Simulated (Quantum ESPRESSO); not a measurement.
# Grüneisen parameters and expansion of BeSe (F-43m), part 4 of 8

Which modes of BeSe drive its thermal expansion?

Measurements to reproduce:
- bulk modulus 92 GPa near room temperature (given in “High-Throughput Prediction of Finite-Temperature Properties using the Quasi-Harmonic Approximation”, 2016, arXiv:1603.06924)

Quantum ESPRESSO 7.5; DFT LDA, scalar-relativistic, plane waves, GBRV ultrasoft pseudopotentials.

So far. Step 3 (Relaxation): After the last step pw.x solved the final cell once more on a basis chosen for it, which moves the energy without moving the atoms. Step 4 (Ground state at this cell): On a basis chosen for the relaxed cell the pressure is 0.004 GPa, small enough for phonons.

The database entry behind the starting cell differs from later determinations by our own check (about 1.3 % short), so it need not match the best structure at ambient conditions.

## Step 5: Zone-centre response

In a polar crystal the Born charges and ε∞ give the long-range dipole term that a finite supercell misses. They are those of this k-mesh and were not tested on a denser one; where the gap is small they converge slowly, and the LO modes with them.

File ph.in:

```
phonons
&INPUTPH
  prefix = 'x'
  outdir = './tmp'
  fildyn = 'x.dyn'
  tr2_ph = 1.0d-18
  epsil  = .true.
/
0.000000000 0.000000000 0.000000000
```

File scf.in:

```
&CONTROL
  calculation = 'scf'
  prefix      = 'x'
  outdir      = './tmp'
  pseudo_dir  = './pseudo'
  tprnfor     = .true.
  tstress     = .true.
/
&SYSTEM
  ibrav       = 0
  nat         = 2
  ntyp        = 2
  ecutwfc     = 45.0
  ecutrho     = 270.0
  occupations = 'fixed'
  nbnd        = 7
/
&ELECTRONS
  conv_thr         = 1.0d-12
  mixing_beta      = 0.7
  electron_maxstep = 100
/
ATOMIC_SPECIES
 Be      9.0122  Be.upf
 Se     78.9710  Se.upf
CELL_PARAMETERS angstrom
     0.000000000    2.542246495    2.542246495
     2.542246495    0.000000000    2.542246495
     2.542246495    2.542246495    0.000000000
ATOMIC_POSITIONS crystal
 Be     0.000000000   0.000000000   0.000000000
 Se     0.250000000   0.250000000   0.250000000
K_POINTS automatic
 10 10 10 0 0 0
```

Command:

```bash
$ OMP_NUM_THREADS=1 mpirun -n 8 ph.x -nk 8 -in ph.in > ph.out
```

What it wrote:

```text
[banner, memory and clock lines left out]
Program PHONON v.7.5

     ./tmp/x.save/

     IMPORTANT: XC functional enforced from input :
     Exchange-correlation= PZ
                           (   1   1   0   0   0   0   0)
     Any further DFT definition will be discarded
     Please, verify this is what you really want

     G-vector sticks info

     Reading collected, re-writing distributed wavefunctions in ./tmp/

     Number and degeneracy of irreps per q-point
       N         xq(1)         xq(2)         xq(3)   N irreps
       1   0.000000000   0.000000000   0.000000000       2
        3   3

     Calculation of q =    0.0000000   0.0000000   0.0000000

     phonons

     bravais-lattice index     =            0
     lattice parameter (alat)  =       6.7941  a.u.
     unit-cell volume          =     221.7581 (a.u.)^3
     number of atoms/cell      =            2
     number of atomic types    =            2
     kinetic-energy cut-off    =      45.0000  Ry
     charge density cut-off    =     270.0000  Ry
     convergence threshold     =      1.0E-18
     beta                      =       0.7000
     number of iterations used =            4
     Exchange-correlation= PZ
                           (   1   1   0   0   0   0   0)

     celldm(1)=    6.79409  celldm(2)=    0.00000  celldm(3)=    0.00000
     celldm(4)=    0.00000  celldm(5)=    0.00000  celldm(6)=    0.00000

     crystal axes: (cart. coord. in units of alat)
               a(1) = (  0.0000  0.7071  0.7071 )
               a(2) = (  0.7071  0.0000  0.7071 )
               a(3) = (  0.7071  0.7071  0.0000 )

     reciprocal axes: (cart. coord. in units 2 pi/alat)
               b(1) = ( -0.7071  0.7071  0.7071 )
               b(2) = (  0.7071 -0.7071  0.7071 )
               b(3) = (  0.7071  0.7071 -0.7071 )

     Atoms inside the unit cell:

     Cartesian axes

     site n.  atom      mass           positions (alat units)
        1  Be      9.0122   tau(    1) = (    0.00000    0.00000    0.00000  )
        2  Se     78.9710   tau(    2) = (    0.35355    0.35355    0.35355  )

     Computing dynamical matrix for
                    q = (   0.0000000   0.0000000   0.0000000 )

     25 Sym.Ops. (with q -> -q+G )

     G cutoff =  315.6945  (  16529 G-vectors)     FFT grid: ( 36, 36, 36)
     G cutoff =  210.4630  (   9185 G-vectors)  smooth grid: ( 30, 30, 30)
     number of k points=    47
                       cart. coord. in units 2pi/alat
        k(    1) = (   0.0000000   0.0000000   0.0000000), wk =   0.0020000
        k(    2) = (   0.0707107   0.0707107  -0.0707107), wk =   0.0160000
        k(    3) = (   0.1414214   0.1414214  -0.1414214), wk =   0.0160000
        k(    4) = (   0.2121320   0.2121320  -0.2121320), wk =   0.0160000
        k(    5) = (   0.2828427   0.2828427  -0.2828427), wk =   0.0160000
        k(    6) = (  -0.3535534  -0.3535534   0.3535534), wk =   0.0080000
        k(    7) = (   0.1414214  -0.0000000   0.0000000), wk =   0.0120000
        k(    8) = (   0.2121320   0.0707107  -0.0707107), wk =   0.0480000
        k(    9) = (   0.2828427   0.1414214  -0.1414214), wk =   0.0480000
        k(   10) = (   0.3535534   0.2121320  -0.2121320), wk =   0.0480000
        k(   11) = (  -0.2828427  -0.4242641   0.4242641), wk =   0.0480000
        k(   12) = (  -0.2121320  -0.3535534   0.3535534), wk =   0.0480000
        k(   13) = (  -0.1414214  -0.2828427   0.2828427), wk =   0.0480000
        k(   14) = (  -0.0707107  -0.2121320   0.2121320), wk =   0.0480000
        k(   15) = (   0.0000000  -0.1414214   0.1414214), wk =   0.0240000
        k(   16) = (   0.2828427  -0.0000000   0.0000000), wk =   0.0120000
[...]
k(   40) = (   0.0000000  -0.2828427   0.4242641), wk =   0.0480000
        k(   41) = (  -0.1414214  -0.5656854   0.7071068), wk =   0.0480000
        k(   42) = (  -0.0707107  -0.4949747   0.6363961), wk =   0.0960000
        k(   43) = (  -0.0000000  -0.4242641   0.5656854), wk =   0.0480000
        k(   44) = (  -0.7071068   0.1414214   0.0000000), wk =   0.0240000
        k(   45) = (  -0.1414214  -0.4242641   0.7071068), wk =   0.0480000
        k(   46) = (  -0.0707107  -0.3535534   0.6363961), wk =   0.0480000
        k(   47) = (  -0.7071068   0.2828427   0.0000000), wk =   0.0240000

     PseudoPot. # 1 for Be read from file:
     ./pseudo/Be.upf
     Pseudo is Ultrasoft, Zval =  4.0
     Using radial grid of  769 points,  6 beta functions with:
                l(1) =   0
                l(2) =   0
                l(3) =   0
                l(4) =   1
                l(5) =   1
                l(6) =   2
     Q(r) pseudized with 10 coefficients,  rinner =    1.000   1.000   1.000
                                                       1.000   1.000

     PseudoPot. # 2 for Se read from file:
     ./pseudo/Se.upf
     Pseudo is Ultrasoft + core correction, Zval =  6.0
     Using radial grid of  877 points,  6 beta functions with:
                l(1) =   0
                l(2) =   0
                l(3) =   1
                l(4) =   1
                l(5) =   2
                l(6) =   2
     Q(r) pseudized with  8 coefficients,  rinner =    1.300   1.300   1.300
                                                       1.300   1.300

     Mode symmetry, T_d (-43m)  point group:

     Electric field:
     Dielectric constant
     Born effective charges as d Force / d E

     Atomic displacements:
     There are    2 irreducible representations

     Representation     1      3 modes -  To be done

     Representation     2      3 modes -  To be done

     Alpha used in Ewald sum =   2.8000

     Electric Fields Calculation

      thresh= 1.000E-02 alpha_mix =  0.700 |ddv_scf|^2 =  2.422E-07

      thresh= 4.921E-05 alpha_mix =  0.700 |ddv_scf|^2 =  8.083E-09

      thresh= 8.990E-06 alpha_mix =  0.700 |ddv_scf|^2 =  8.222E-11

      thresh= 9.068E-07 alpha_mix =  0.700 |ddv_scf|^2 =  4.576E-13

      thresh= 6.765E-08 alpha_mix =  0.700 |ddv_scf|^2 =  6.853E-15

      thresh= 8.278E-09 alpha_mix =  0.700 |ddv_scf|^2 =  1.250E-17

      thresh= 3.535E-10 alpha_mix =  0.700 |ddv_scf|^2 =  2.643E-19

     End of electric fields calculation

          Dielectric constant in cartesian axis

          (       6.145434831       0.000000000      -0.000000000 )
          (       0.000000000       6.145434831       0.000000000 )
          (      -0.000000000      -0.000000000       6.145434831 )

          Effective charges (d Force / dE) in cartesian axis without acoustic sum rule applied (asr)

           atom    1  Be    Mean Z*:        1.49237
      Ex  (        1.49237        0.00000       -0.00000 )
      Ey  (        0.00000        1.49237        0.00000 )
      Ez  (       -0.00000       -0.00000        1.49237 )
           atom    2  Se    Mean Z*:       -1.48099
      Ex  (       -1.48099       -0.00000        0.00000 )
      Ey  (       -0.00000       -1.48099        0.00000 )
      Ez  (       -0.00000        0.00000       -1.48099 )

          Effective charges Sum: Mean:        0.01138
              0.01138       -0.00000       -0.00000
             -0.00000        0.01138        0.00000
              0.00000        0.00000        0.01138

          Effective charges (d Force / dE) in cartesian axis with asr applied:
           atom    1  Be    Mean Z*:        1.48668
      E*x (        1.48668        0.00000       -0.00000 )
      E*y (        0.00000        1.48668       -0.00000 )
      E*z (        0.00000       -0.00000        1.48668 )
           atom    2  Se    Mean Z*:       -1.48668
      E*x (       -1.48668       -0.00000        0.00000 )
      E*y (       -0.00000       -1.48668        0.00000 )
      E*z (       -0.00000        0.00000       -1.48668 )

     Representation #   1 modes #   1   2   3

     Self-consistent Calculation

      thresh= 1.000E-02 alpha_mix =  0.700 |ddv_scf|^2 =  9.314E-08

      thresh= 3.052E-05 alpha_mix =  0.700 |ddv_scf|^2 =  4.525E-09

      thresh= 6.727E-06 alpha_mix =  0.700 |ddv_scf|^2 =  2.114E-10

      thresh= 1.454E-06 alpha_mix =  0.700 |ddv_scf|^2 =  8.674E-13

      thresh= 9.313E-08 alpha_mix =  0.700 |ddv_scf|^2 =  9.460E-15

      thresh= 9.726E-09 alpha_mix =  0.700 |ddv_scf|^2 =  5.085E-17

      thresh= 7.131E-10 alpha_mix =  0.700 |ddv_scf|^2 =  6.157E-19

     End of self-consistent calculation

     Convergence has been achieved

     Representation #   2 modes #   4   5   6

     Self-consistent Calculation

      thresh= 1.000E-02 alpha_mix =  0.700 |ddv_scf|^2 =  2.766E-07

      thresh= 5.259E-05 alpha_mix =  0.700 |ddv_scf|^2 =  4.936E-09

      thresh= 7.025E-06 alpha_mix =  0.700 |ddv_scf|^2 =  2.036E-10

      thresh= 1.427E-06 alpha_mix =  0.700 |ddv_scf|^2 =  3.145E-12

      thresh= 1.773E-07 alpha_mix =  0.700 |ddv_scf|^2 =  6.501E-14

      thresh= 2.550E-08 alpha_mix =  0.700 |ddv_scf|^2 =  4.403E-16

      thresh= 2.098E-09 alpha_mix =  0.700 |ddv_scf|^2 =  1.810E-17

      thresh= 4.255E-10 alpha_mix =  0.700 |ddv_scf|^2 =  1.465E-19

     End of self-consistent calculation

     Convergence has been achieved

     Number of q in the star =    1
     List of q in the star:
          1   0.000000000   0.000000000   0.000000000

          Dielectric constant in cartesian axis

          (       6.145434831       0.000000000      -0.000000000 )
          (       0.000000000       6.145434831       0.000000000 )
          (      -0.000000000      -0.000000000       6.145434831 )

          Effective charges (d Force / dE) in cartesian axis without acoustic sum rule applied (asr)

           atom    1  Be    Mean Z*:        1.49237
      Ex  (        1.49237        0.00000       -0.00000 )
      Ey  (        0.00000        1.49237        0.00000 )
      Ez  (       -0.00000       -0.00000        1.49237 )
           atom    2  Se    Mean Z*:       -1.48099
      Ex  (       -1.48099       -0.00000        0.00000 )
      Ey  (       -0.00000       -1.48099        0.00000 )
      Ez  (       -0.00000        0.00000       -1.48099 )

          Effective charges Sum: Mean:        0.01138
              0.01138       -0.00000       -0.00000
             -0.00000        0.01138        0.00000
              0.00000        0.00000        0.01138

          Effective charges (d Force / dE) in cartesian axis with asr applied:
           atom    1  Be    Mean Z*:        1.48668
      E*x (        1.48668        0.00000       -0.00000 )
      E*y (        0.00000        1.48668       -0.00000 )
      E*z (        0.00000       -0.00000        1.48668 )
           atom    2  Se    Mean Z*:       -1.48668
      E*x (       -1.48668       -0.00000        0.00000 )
      E*y (       -0.00000       -1.48668        0.00000 )
      E*z (       -0.00000        0.00000       -1.48668 )

     Diagonalizing the dynamical matrix

     q = (    0.000000000   0.000000000   0.000000000 )

 **************************************************************************
     freq (    1) =      -0.208584 [THz] =      -6.957615 [cm-1]
     freq (    2) =      -0.208584 [THz] =      -6.957615 [cm-1]
     freq (    3) =      -0.208584 [THz] =      -6.957615 [cm-1]
     freq (    4) =      15.675724 [THz] =     522.885858 [cm-1]
     freq (    5) =      15.675724 [THz] =     522.885858 [cm-1]
     freq (    6) =      15.675724 [THz] =     522.885858 [cm-1]
 **************************************************************************

     Mode symmetry, T_d (-43m)  point group:

     freq (   1-   3) =         -7.0  [cm-1]   --> T_2  G_15 P_4   I+R
     freq (   4-   6) =        522.9  [cm-1]   --> T_2  G_15 P_4   I+R
```

The job ended after 33 s (8 MPI ranks of Intel Xeon at 2.70GHz, shared host).

This step gave:

* Γ frequencies: -6.96, -6.96, -6.96, 522.9, 522.9, 522.9 cm⁻¹ (negative: imaginary)
* Γ symmetry: T_2 G_15 P_4 I+R, T_2 G_15 P_4 I+R, T_2 G_15 P_4 I+R, T_2 G_15 P_4 I+R, T_2 G_15 P_4 I+R, T_2 G_15 P_4 I+R

ε∞:

```
6.15 0.00 0.00
0.00 6.15 0.00
0.00 0.00 6.15
```

Born charge (rows field, columns displacement), before the sum rule (e), principal values of the symmetric part by kind of site:

```
atom  atoms with these values    low  middle   high   mean
 Be1                        1   1.49    1.49   1.49   1.49
 Se2                        1  -1.48   -1.48  -1.48  -1.48
```

In full for Be1:

```
1.49 0.00 0.00
0.00 1.49 0.00
0.00 0.00 1.49
```

The Born charges sum to zero within 0.011 e; the rest is removed before use. Acoustic frequencies in this log differ from zero by the error of the sum rule, which ph.x does not impose.

(Part 4 of 8 ends here.)

[Logs are printed without paths, hosts, clocks, repeated set-up lines and the standing remarks that a program may print on its own settings, such as how far it seeks lower states.]

[Hosts, paths, dates, database ids (printed as entryN), source tags and the programs' standing remarks are cut or masked in the printed files.]

[A step with changed settings may run another functional than the one named; its input shows which.]

[Of the runs on displaced cells, only some may be shown.]
